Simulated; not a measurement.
In doubt: one-shot GW on d or f shells is unsure, so the values of those runs are not to be relied on; masses and optical values from hybrid runs of this build are listed as unsure (in some of the runs), which bears on the screening that GW takes from such a start.

Cs2AgBiBr6 (Fm-3m), computed twice by G0W0.

It takes space group Fm-3m (No. 225, cubic). Conventional cell: a = 11.488 Å, b = 11.488 Å, c = 11.488 Å, α = 90.00°, β = 90.00°, γ = 90.00°. Cs has 12 Br at 4.06 Å nearest. Nearest to Ag lie 6 Br at 2.86 Å. Nearest to Bi lie 6 Br at 2.88 Å. Nearest to Br lie 1 Ag at 2.86 Å and 1 Bi at 2.88 Å and 4 Cs at 4.06 Å. Farther neighbours and most contacts between anions are not listed.

```yaml
crystal:
  lattice:
    - [0.00000, 5.74415, 5.74415]
    - [5.74415, 0.00000, 5.74415]
    - [5.74415, 5.74415, 0.00000]
  atoms:
    - { symbol: Cs, position: [0.75000, 0.75000, 0.75000] }
    - { symbol: Cs, position: [0.25000, 0.25000, 0.25000] }
    - { symbol: Ag, position: [0.50000, 0.50000, 0.50000] }
    - { symbol: Bi, position: [0.00000, 0.00000, 0.00000] }
    - { symbol: Br, position: [0.74919, 0.25081, 0.25081] }
    - { symbol: Br, position: [0.25081, 0.25081, 0.74919] }
    - { symbol: Br, position: [0.25081, 0.74919, 0.74919] }
    - { symbol: Br, position: [0.25081, 0.74919, 0.25081] }
    - { symbol: Br, position: [0.74919, 0.25081, 0.74919] }
    - { symbol: Br, position: [0.74919, 0.74919, 0.25081] }
```

The cell and positions are those that the Materials Project relaxed with its own functionals (PBE, PBE+U or r2SCAN), kept fixed. Spin-orbit coupling is left out unless a run names it.

The first (start PBE, 4×4×4 mesh, 860 empty bands, screening to 100 eV, PAW set soft_1 files; 1 × NVIDIA H100 80GB HBM3 (shared by 3 runs) with 4 threads of AMD EPYC 7R13 (Zen 3), shared host) gave, on its mesh: starting gap 1.34 eV, G0W0 gap 2.29 eV, RPA ε∞ (mean) 4.62, 1.8 min.

The second gave: starting gap 2.89 eV, G0W0 gap 3.07 eV, RPA ε∞ (mean) 3.62, 54 s.

Q: What was changed in the input? Choose among start, files, mesh, bands and cutoff, frequency model or another key.

Changed: start from PBE to PBE0 and mesh from 4×4×4 to 2×2×2. A jump of this size in the start, with ε∞ moving the other way, marks another functional. Other changes could give like numbers; this is the one that was made.

Limits: not at the basis limit; d shell near the gap, gap tends to lie low; no spin-orbit coupling; coarse k mesh.

[Paths, hosts, dates, memory and timing lines, banners, echoed tables and standing remarks are left out of the program output.]

[Logs are printed without paths, hosts, clocks, repeated set-up lines and the standing remarks that a program may print on its own settings, such as how far it seeks lower states.]

[Runs of the session that timed out or met a known fault of the program may be left out.]

[Cells called generated may have been cut or substituted from an entry of the Crystallography Open Database or the Materials Project.]

[Hosts, paths, dates, database ids (printed as entryN), source tags and the programs' standing remarks are cut or masked in the printed files.]
